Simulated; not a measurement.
# GaS (layers cut from the bulk crystal): the gap up the ladder of methods

What gap does each level of theory give for GaS (layers cut from the bulk crystal), and in what time?

Method: density functionals, hybrids and G0W0, plane waves, PAW.

### Step 1. The starting structure

The cell holds 8 atoms: 4 S and 4 Ga. Its edges and angles: a = 3.593 Å, b = 3.593 Å, c = 47.900 Å, α = 90.0°, β = 90.0°, γ = 120.0°. It derives from GaS. Regions: layer 1, 4 atoms (2 S and 2 Ga); layer 2, 4 atoms (2 S and 2 Ga). Vacuum lies along c.

As a file:

```cif
data_structure
_symmetry_space_group_name_H-M 'P 1'
_symmetry_Int_Tables_number 1
_cell_length_a 3.5927
_cell_length_b 3.5927
_cell_length_c 47.9000
_cell_angle_alpha 90.000
_cell_angle_beta 90.000
_cell_angle_gamma 120.000
_cell_volume 535.43
loop_
_atom_site_label
_atom_site_type_symbol
_atom_site_fract_x
_atom_site_fract_y
_atom_site_fract_z
_atom_site_occupancy
S1 S 0.66667 0.33333 0.37095 1
Ga2 Ga 0.33333 0.66667 0.39374 1
Ga3 Ga 0.33333 0.66667 0.44488 1
S4 S 0.66667 0.33333 0.46759 1
S5 S 0.33333 0.66667 0.53241 1
Ga6 Ga 0.66667 0.33333 0.55512 1
Ga7 Ga 0.66667 0.33333 0.60626 1
S8 S 0.33333 0.66667 0.62905 1
```

The structure was relaxed with PBE-D3(BJ). At the settings of the band run the largest force is still 0.08 eV/Å. The runs that relaxed it are not among those shown. The Coulomb interaction is cut off across the vacuum.

The logs state that the PAW files were generated under PBE.

### Step 2. PBE on the 6×6×1 mesh

Levels along a band path and on the mesh show where this functional puts the band edges.

This step: DFT, PBE, plane waves, PAW; PAW set soft_1.

The input, input.yaml:

```yaml
crystal:
  lattice:
    - [3.5926900727, 0.0, 0.0]
    - [-1.7963450364, 3.1113608709, 0.0]
    - [0.0, 0.0, 47.9]
  atoms:
    - { symbol: S, position: [0.6666666667, 0.3333333333, 0.3709528429] }
    - { symbol: Ga, position: [0.3333333333, 0.6666666667, 0.3937448396] }
    - { symbol: Ga, position: [0.3333333333, 0.6666666667, 0.4448805094] }
    - { symbol: S, position: [0.6666666667, 0.3333333333, 0.4675880382] }
    - { symbol: S, position: [0.3333333333, 0.6666666667, 0.5324119618] }
    - { symbol: Ga, position: [0.6666666667, 0.3333333333, 0.5551194906] }
    - { symbol: Ga, position: [0.6666666667, 0.3333333333, 0.6062551604] }
    - { symbol: S, position: [0.3333333333, 0.6666666667, 0.6290471571] }
  periodic: [true, true, false]
kpoints:
  mp_grid: { grid: [6, 6, 1] }
  band_path:
    path:
      - [0, 0, 0]
      - [0.5, 0, 0]
      - [0.3333333333333, 0.3333333333333, 0]
      - [0, 0, 0]
    npoints: 10
hamiltonian:
  xc: pbe
  pseudopotentials: { kind: paw, paw: { folder: soft_1 } }
scf:
  occupations: { method: fermi_dirac, width: 0.02 }
  n_extra_bands: 6
output:
  eigenvalues: true
  forces: true
  stress: true
  write_density: true
  write_potential: true
  elf: true
  volumetric_format: npy
```

Run with:

```bash
> dft run input.yaml --threads 4 --pin off --max-ram 17510MiB --backend cpu --events-out ev --progress --plain --runs-dir out
```

Numbers of over 12 decimals in the logs are rounded to 6 here.

Output:

```text
scf.n_extra_bands = 6 over 38 filled bands (N_el = 76.0): the run solves 44 bands
Engine: dft, aarch64-unknown-linux-gnu
Pseudopotentials: kind: paw
Pseudopotential: S, paw, valence charge 6, recommended cutoff 420 eV (normal), soft_1/S.paw
Pseudopotential: Ga, paw, valence charge 13, recommended cutoff 420 eV (normal), soft_1/Ga.paw
Functional definition: PBE
  parameter kappa = 0.804
  parameter beta = 0.066725
  exchange = pbe_x(kappa = kappa, mu = beta*pi^2/3)
  correlation = pbe_c(beta = beta)
Crystal: 8 atoms, lattice volume = 535.434 Å³
Basis set: ecut = 420 eV, 10265 PW (Γ), exchange–correlation on 50×50×648 points (8 copies of the dense FFT grid, shifted against one another)
Bands: 44, of which v1, the nominal top of the filled ones, is band 38 counted from 1 (37 counted from 0)
Symmetry: 12 space group operations
Space group: P-3m1 (ITA 164), of the structure as read, at distance tolerance 8.1e-5 Å
k-points: 7 of 36
Non-local potential: S, projectors of the file, l = 0: 2, l = 1: 2, l = 2: 1
Non-local potential: Ga, projectors of the file, l = 0: 2, l = 1: 2, l = 2: 3, l = 3: 1
PAW form: soft (Blöchl's): semilocal exchange-correlation on the pseudo side does not see the compensation charge
PAW one-centre angular grid: S, 110 points (default); XC on 64 Gauss nodes
PAW one-centre angular grid: Ga, 590 points (default); XC on 64 Gauss nodes
Initial density: superposition of atomic densities (neutral atoms: chi_scale 0, normalization atom)
Initial wavefunctions: pseudopotential atomic-orbital guess
Functional: x = pbe(κ = 0.804, μ = 0.219515), c = pbe(β = 0.066725)
SCF iter   1: F=—  HF=-18746.404800 eV  |F-HF|=—  |Δ(HF+E_count)|=         —  Δρ=2.49e-2  dr2=3.77e0  ethr=3.10e-3  ⟨swp⟩=12.7  Hψ=1893  notcnv=0
preconditioner: auto → Resta (q_TF=auto, 1.970 Å⁻¹)  ε∞=2.1  [insulator: Δε(μ)=2.366 eV  Ē_g=13.326 eV  σ=0.020 eV  W_gap=1.00  n_scr=30 (ndim 8)  ℏωp=14.0 eV  f_vac=0.665  D(μ)=0.00/eV (n_scr^D=0)  ε∞_Penn≈2.1  vacuum switching on, ρ_ref=1.3e-2 e/Å³]
SCF iter   2: F=—  HF=-18745.588767 eV  |F-HF|=—  |Δ(HF+E_count)|=   8.16e-1  Δρ=1.31e-2  dr2=7.15e-1  ethr=3.10e-3  ⟨swp⟩=4.9  Hψ=786  notcnv=0  defer=14
SCF iter   3: F=—  HF=-18745.540934 eV  |F-HF|=—  |Δ(HF+E_count)|=   4.78e-2  Δρ=5.64e-3  dr2=1.59e-1  ethr=9.41e-4  ⟨swp⟩=4.4  Hψ=693  notcnv=0  defer=14
SCF iter   4: F=—  HF=-18745.531482 eV  |F-HF|=—  |Δ(HF+E_count)|=   9.45e-3  Δρ=1.58e-3  dr2=9.10e-3  ethr=2.09e-4  ⟨swp⟩=3.9  Hψ=755  notcnv=0  defer=14
SCF iter   5: F=—  HF=-18745.532109 eV  |F-HF|=—  |Δ(HF+E_count)|=   6.27e-4  Δρ=3.89e-4  dr2=1.49e-3  ethr=1.20e-5  ⟨swp⟩=2.7  Hψ=767  notcnv=0  defer=14
SCF iter   6: F=—  HF=-18745.531790 eV  |F-HF|=—  |Δ(HF+E_count)|=   3.19e-4  Δρ=1.80e-4  dr2=4.58e-4  ethr=1.96e-6  ⟨swp⟩=2.4  Hψ=630  notcnv=0  defer=14
SCF iter   7: F=—  HF=-18745.531861 eV  |F-HF|=—  |Δ(HF+E_count)|=   7.12e-5  Δρ=9.19e-5  dr2=1.51e-4  ethr=6.03e-7  ⟨swp⟩=3.3  Hψ=608  notcnv=0  defer=14
SCF iter   8: F=—  HF=-18745.531877 eV  |F-HF|=—  |Δ(HF+E_count)|=   1.62e-5  Δρ=3.94e-5  dr2=2.25e-5  ethr=1.98e-7  ⟨swp⟩=2.4  Hψ=455  notcnv=0  defer=14
SCF iter   9: F=—  HF=-18745.531968 eV  |F-HF|=—  |Δ(HF+E_count)|=   9.07e-5  Δρ=1.02e-5  dr2=8.29e-7  ethr=2.96e-8  ⟨swp⟩=2.7  Hψ=643  notcnv=0  defer=14
SCF iter  10: F=-18745.531969 eV  HF=-18745.531969 eV  |F-HF|=9.96e-8  |Δ(HF+E_count)|=   5.11e-7  Δρ=2.88e-6  dr2=1.00e-7  ethr=1.32e-10  ⟨swp⟩=25.3  Hψ=4050  notcnv=0
SCF 1 converged in 10 iterations: F = -18745.531969 eV  dr2 = 1.00e-7
[...]
NSCF: frozen V_eff on 31 k-points
WARN: The output density's exchange-correlation potential varies sharply where the density is thin. Do not read a vacuum level from v_tot or v_xc, or from such a field of the output density. On a cell that repeats whose density bears no net charge and no dipole along the vacuum's axis use v_es (v_loc + v_h of the components); under efield.dipole_correction with no amplitude use v_es + v_field, which holds any externa [...]
SCF converged after 10 iterations
Free energy (F): -18745.531969 eV
Harris-Foulkes:  -18745.531969 eV  (|F-HF|=9.96e-8)
Internal energy: -18745.531969 eV  (E = F + TS)
E sigma→0 (E₀):  -18745.531969 eV
Fermi energy:    -4.923617 eV
--- Per-component energies (eV) ---
  E_band       = -1219.084369
  E_kinetic    = 867.845529
  E_local      = -339626.350557  (includes V_loc(G=0)·N_el)
  E_nonlocal   = -233.491072
  E_hartree    = 169996.319997
  E_xc         = -607.602694
  E_vxc        = -552.839505  (∫ρ·V_xc dr)
  E_paw        = -10400.403814  (= ΣΔE_a)
  E_vpaw       = -1666.972560  (= ΣTr[D̂ρ^β])
  E_aug_tail   = -0.000848  (compensation charges beyond the density's cutoff)
  E_ewald      = 161258.151490
  E_smearing   = -0.000000  (= −TS)
  E_closure    = 0.000000  (closes the sum)
  Σ components = -18745.531969   (vs F -18745.531969, Δ=0.00e0)
--- Forces (eV/Å), atoms counted from 1 ---
  atom   1  S      0.00000000    -0.00000000    -0.08205148
  atom   2  Ga     0.00000000    -0.00000000    -0.06478812
  atom   3  Ga     0.00000000    -0.00000000     0.00182328
  atom   4  S      0.00000000    -0.00000000    -0.01205883
  atom   5  S     -0.00000000     0.00000000     0.01205883
  atom   6  Ga    -0.00000000     0.00000000    -0.00182328
  atom   7  Ga    -0.00000000     0.00000000     0.06478812
  atom   8  S     -0.00000000     0.00000000     0.08205148
  max |Σ_I F_I| component: 2.31e-17 eV/Å
--- 2D stress c σ (N/m, compression-positive) ---
        2.896546       0.000000       0.000000
        0.000000       2.896546       0.000000
        0.000000       0.000000       0.000000
  P = ½ c Tr σ = 2.8965 N/m
--- Band table (eV; the first three rows and the last of 7) ---
  k-point 0: bands = [... 34 lower, -6.9814, -6.9814, -6.6796, -5.9757, -3.7804, -3.4104, -2.6735, -2.5629, ... 2 higher]
  k-point 1: bands = [... 34 lower, -7.3746, -7.3232, -6.4379, -6.0030, -2.7713, -2.6500, -2.4264, -2.2783, ... 2 higher]
  k-point 2: bands = [... 34 lower, -7.9604, -7.8935, -6.7346, -6.6841, -3.6351, -3.3632, -3.1517, -2.9554, ... 2 higher]
  k-point 6: bands = [... 34 lower, -7.9202, -7.9202, -7.5326, -7.5326, -3.6715, -3.4077, -2.3837, -2.3837, ... 2 higher]
```

The job ended after 9.1 s (4 threads of Arm Neoverse V2, shared host; peak memory 1 GiB).

This step gave:

```yaml
filled_bands: 38
gap: 2.079 eV
valence_top_at: k = (0.100, 0.000, 0.000)
conduction_bottom_at: M
least_direct_gap: 2.195 eV
cell_height: 47.90 Å
thickness_between_outer_atoms: 12.36 Å
ionisation_potential_top_face: 5.947 eV
electron_affinity_top_face: 3.868 eV
```

Over mesh and path the gap is 2.079 eV, from k = (0.100, 0.000, 0.000) to k = (0.500, 0.000, 0.000). The least direct gap found is 2.195 eV, at k = Γ. On the 6×6×1 mesh alone the same run gives 2.108 eV, so that mesh misses an edge of PBE: 2.108 − 2.079 = +0.029 eV. The program's warnings for this run: xc potential rough in thin density.

### Step 3. PBE+SOC on the 6×6×1 mesh

This run has two-component orbitals with spin-orbit coupling.

This step: DFT, PBE with spin-orbit coupling, plane waves, PAW; PAW set soft_1.

input.yaml: that of step 2 with these lines changed.

```diff
@@ -19,13 +19,16 @@
     path:
-      - [0, 0, 0]
-      - [0.5, 0, 0]
-      - [0.3333333333333, 0.3333333333333, 0]
-      - [0, 0, 0]
-    npoints: 10
+      - [0.0, 0.0, 0.0]
+      - [0.5, 0.0, 0.0]
+      - [0.3333333333, 0.3333333333, 0.0]
+      - [0.1, 0.0, 0.0]
+    npoints: 1
 hamiltonian:
   xc: pbe
-  pseudopotentials: { kind: paw, paw: { folder: soft_1 } }
+  pseudopotentials: { kind: paw_fr, paw: { folder: soft_1 } }
 scf:
-  occupations: { method: fermi_dirac, width: 0.02 }
-  n_extra_bands: 6
+  occupations: { method: fixed }
+  n_extra_bands: 12
+magnetization:
+  noncollinear: true
+  spin_orbit: true
 output:
```

Output:

```text
[...]
non-collinear run that drives no moment, with spin-orbit: no starting moment large enough to seed its density (crystal.atoms[].spin), no starting occupations that ask for one, no magnetisation constraint and no magnetic field, so the semilocal B_xc is pinned to zero
Crystal: 8 atoms, lattice volume = 535.434 Å³
Basis set: ecut = 420 eV, 10265 PW (Γ), exchange–correlation on 50×50×648 points (8 copies of the dense FFT grid, shifted against one another)
Bands: 88, of which v1, the nominal top of the filled ones, is band 76 counted from 1 (75 counted from 0)
Symmetry: 12 space group operations + 12 with time reversal
[...]
k-points: 7 of 36
Projection manifold: j_resolved (fully-relativistic pseudo-atomic orbitals)
[...]
atom   4  S     -0.00000000    -0.00000000    -0.01318654
  atom   5  S      0.00000000     0.00000000     0.01318654
  atom   6  Ga    -0.00000000     0.00000000    -0.00102798
  atom   7  Ga    -0.00000000     0.00000000     0.06407549
  atom   8  S      0.00000000     0.00000000     0.08079367
  max |Σ_I F_I| component: 1.39e-17 eV/Å
--- 2D stress c σ (N/m, compression-positive) ---
        2.880004       0.000000       0.000000
        0.000000       2.880004       0.000000
        0.000000       0.000000       0.000000
  P = ½ c Tr σ = 2.8800 N/m
--- Band table (eV; the first three rows and the last of 7) ---
  k-point 0: bands = [... 72 lower, -6.6742, -6.6742, -5.9733, -5.9733, -3.7797, -3.7797, -3.4100, -3.4100, ... 8 higher]
  k-point 1: bands = [... 72 lower, -6.4366, -6.4366, -6.0020, -6.0020, -2.7707, -2.7707, -2.6498, -2.6498, ... 8 higher]
  k-point 2: bands = [... 72 lower, -6.7338, -6.7338, -6.6834, -6.6834, -3.6350, -3.6350, -3.3631, -3.3631, ... 8 higher]
  k-point 6: bands = [... 72 lower, -7.5426, -7.5426, -7.5228, -7.5228, -3.6713, -3.6713, -3.4066, -3.4066, ... 8 higher]
[key lines of the parts left out:]
SCF converged after 10 iterations
Magnetization: |M| = 0.0000 μB,  M = (+0.0000, +0.0000, +0.0000) μB
Free energy (F): -18745.874093 eV
Fermi energy:    -5.973309 eV
```

Run time: 49 s. Hardware: 4 threads; peak memory 2.9 GiB.

This step gave:

* gap: 2.078 eV
* valence top at: k = (0.100, 0.000, 0.000)
* conduction bottom at: M
* least direct gap: 2.194 eV
* cell height: 47.90 Å
* thickness between outer atoms: 12.36 Å
* ionisation potential (top face): 5.946 eV
* electron affinity (top face): 3.868 eV

Over mesh and listed points the gap is 2.078 eV, from k = (0.100, 0.000, 0.000) to k = (0.500, 0.000, 0.000). The least direct gap found is 2.194 eV, at k = Γ. On the 6×6×1 mesh alone the same run gives 2.106 eV, so that mesh misses an edge of PBE+SOC: 2.106 − 2.078 = +0.028 eV. PBE+SOC against PBE: 2.078 − 2.079 = −0.001 eV, with the same mesh, set of files (read in its fully relativistic form for the spin-orbit run) and cutoff, and both edges at the same k points. The spin-orbit run sees mesh and listed points alone, so its gap is an upper bound: the coupling can move an edge off these points, and the change over the zone, its sign included where it is small, is not known. The program's warnings for this run: xc potential rough in thin density.

### Step 4. HSE06 on the 6×6×1 mesh

HSE06 mixes in a quarter of exact exchange at short range.

This step: DFT, HSE06, plane waves, PAW; PAW set soft_1.

input.yaml: that of step 3 with these lines changed.

```diff
@@ -25,17 +25,8 @@
 hamiltonian:
-  xc: pbe
-  pseudopotentials: { kind: paw_fr, paw: { folder: soft_1 } }
+  xc: hse06
+  pseudopotentials: { kind: paw, paw: { folder: soft_1 } }
 scf:
   occupations: { method: fixed }
-  n_extra_bands: 12
-magnetization:
-  noncollinear: true
-  spin_orbit: true
+  n_extra_bands: 6
 output:
   eigenvalues: true
-  forces: true
-  stress: true
-  write_density: true
-  write_potential: true
-  elf: true
-  volumetric_format: npy
```

Output:

```text
[...]
davidson cushion auto → on  (no smearing: the cushion is to keep the highest requested band from converging to the state above it; pin scf.eigensolver.cushion to override)
Crystal: 8 atoms, lattice volume = 535.434 Å³
Basis set: ecut = 420 eV, 10265 PW (Γ)
Bands: 44, of which v1, the nominal top of the filled ones, is band 38 counted from 1 (37 counted from 0)
Symmetry: 12 space group operations
[...]
k-points: 7 of 36
[...]
k-point 0: bands = [... 34 lower, -7.6725, -7.6725, -7.2911, -6.5431, -3.3554, -2.9875, -2.2568, -2.1405, ... 2 higher]
  k-point 1: bands = [... 34 lower, -8.1001, -8.0432, -7.0561, -6.5940, -2.2963, -2.1778, -2.0663, -1.8954, ... 2 higher]
  k-point 2: bands = [... 34 lower, -8.7405, -8.6670, -7.3622, -7.3172, -3.4324, -3.1461, -2.7260, -2.5110, ... 2 higher]
  k-point 6: bands = [... 34 lower, -8.7370, -8.7370, -8.2174, -8.2174, -3.5552, -3.2816, -1.8853, -1.8853, ... 2 higher]
  the weakly bound empty levels are not read free of the cell's end (exact_exchange)
[key lines of the parts left out:]
Free energy (F): -18749.887341 eV
Fermi energy:    -6.543109 eV
```

Run time: 3.1 min. Hardware: 4 threads; peak memory 9.4 GiB; 12 min of CPU time.

Numbers from this step:

```yaml
gap: 2.805 eV
valence_top_at: k = (0.100, 0.000, 0.000)
conduction_bottom_at: M
least_direct_gap: 3.188 eV
ionisation_potential_top_face: 6.528 eV
electron_affinity_top_face: 3.724 eV
exact_exchange_fraction: 0.25
```

Over mesh and listed points the gap is 2.805 eV, from k = (0.100, 0.000, 0.000) to k = (0.500, 0.000, 0.000). The least direct gap found is 3.188 eV, at k = Γ. On the 6×6×1 mesh alone the same run gives 2.819 eV, so that mesh misses an edge of HSE06: 2.819 − 2.805 = +0.014 eV. HSE06 against PBE: 2.805 − 2.079 = +0.726 eV, with the same mesh, files and cutoff, and both edges at the same k points.

(Continued in part 2 of 2.)

[Paths, hosts, dates, memory and timing lines, banners, echoed tables and standing remarks are left out of the program output.]

[Logs are printed without paths, hosts, clocks, repeated set-up lines and the standing remarks that a program may print on its own settings, such as how far it seeks lower states.]

[Runs of the session that timed out or met a known fault of the program may be left out.]

[Cells called generated may have been cut or substituted from an entry of the Crystallography Open Database or the Materials Project.]

[Hosts, paths, dates, database ids (printed as entryN), source tags and the programs' standing remarks are cut or masked in the printed files.]
